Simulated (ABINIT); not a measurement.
## ZnS: vibrational entropy S against temperature, fitted and tested on a withheld row

The database entry behind the starting cell differs from later determinations by our own check (about 0.1 % short), so it need not match the best structure at ambient conditions.

System: ZnS, 1 Zn and 1 S in the cell, space group F-43m. Cell as run: a = 3.744, b = 3.744, c = 3.744 Å, angles 60.0, 60.0, 60.0°, 2 atoms. From the study “ZnS (F-43m): the gap against temperature”.

Method: DFT LDA, scalar-relativistic, plane waves, PseudoDojo norm-conserving pseudopotentials (ABINIT 10.8.3). Settings shared by all rows: cutoff 38 Ha, 12×12×12 k-mesh, nonlocal form spherical harmonics, fixed occupations, 4×4×4 q-mesh, DOS mesh 15×15×15. Electron-phonon coupling alone, on the mass shell and without the expansion of the lattice, changes the 2.13 eV Kohn-Sham gap of ZnS (F-43m) by -52 meV at 0 K and by -113 meV at 300 K, in the last sum; the other sums gave -31, -41 and -46 meV at 0 K, so the value is not converged. The base run prints -0.44 GPa, mostly the error of a finite basis; the relaxation, with a smoothed and higher cutoff, had brought the cell to rest. These are harmonic frequencies at zero temperature: anharmonic shifts and linewidths and thermal expansion are left out.

Harmonic thermodynamic functions per atom, summed over the density of states scaled to three modes an atom; melting is ignored.

Results; the value marked ? is withheld:

```csv
temperature (K),vibrational entropy S (J/mol-atom/K)
0,0.00
50,2.81
100,8.84
200,20.05
300,28.61
400,35.20
500,40.48
600,44.87
700,48.62
800,51.89
900,54.79
1000,?
```

**Question.** Choose a law, fit it, and give the withheld vibrational entropy S (temperature = 1000 K).

**Law.** At high temperature the harmonic entropy is S = 3R [ln(T/θ₀) + 1] + b/T², with kθ₀ the geometric mean of ħω, so S − 3R ln T is a straight line in 1/T² (3R = 24.943 J/(mol K), T in K). Only rows from 300 K up are used. In symbols, S − 3R ln T = c0 + c1 (10⁴/T²), with vibrational entropy S in J/mol-atom/K.

**Fit.** Least squares on 7 rows: the means are 0.0413953 for 10⁴/T² and -114.522 for S − 3R ln T; the sums about the means are Sxx = 0.00744136 and Sxy = 0.0925485. So c1 = Sxy/Sxx = 12.437 and c0 = -114.522 − c1 × 0.0413953 = -115.037.

```csv
temperature (K),10⁴/T²,S − 3R ln T,computed,fit,computed − fit
300,0.11111,-113.6617,28.61,28.617,-0.007
400,0.0625,-114.2475,35.20,35.188,0.012
500,0.04,-114.5335,40.48,40.474,0.006
600,0.027778,-114.6912,44.87,44.870,0.000
700,0.020408,-114.7862,48.62,48.623,-0.003
800,0.015625,-114.8469,51.89,51.894,-0.004
900,0.012346,-114.8849,54.79,54.791,-0.001
```

The intercept is 3R (1 − ln θ₀), so θ₀ = exp(1 − c0/3R) = 274 K, or 190 cm⁻¹.

**Prediction.** At temperature = 1000 K, 10⁴/T² = 0.01, the fit gives S − 3R ln T = -114.9126, so the law predicts 57.390 J/mol-atom/K. The computed value is 57.38 J/mol-atom/K, 0.010 below the prediction (under 0.1 % of it). The row lies beyond the fitted rows, so this is an extrapolation.

Wall times in the study that this comes from, which may hold more runs than are used here (ABINIT, LDA, ZnS, 2 atoms, k-mesh 12×12×12, cutoff 38 Ha), on shared hosts:

| run | q-mesh | hardware | wall time |
| --- | --- | --- | --- |
| single point | – | 16 MPI ranks of Arm Neoverse V2 | 12 s |
| phonons by linear response | 4×4×4 | 16 MPI ranks of Arm Neoverse V2 | 65 min |
| phonon density of states | 4×4×4 | 1 thread of Arm Neoverse V2 | 1.8 s |

Each time is that of one step. Some steps read the files of earlier runs, which need not all be listed here.

[Host names and launcher messages were left out of these logs when they were recorded.]

[Logs are printed without paths, hosts, clocks, repeated set-up lines and the standing remarks that a program may print on its own settings, such as how far it seeks lower states.]

[Hosts, paths, dates, database ids (printed as entryN), source tags and the programs' standing remarks are cut or masked in the printed files.]
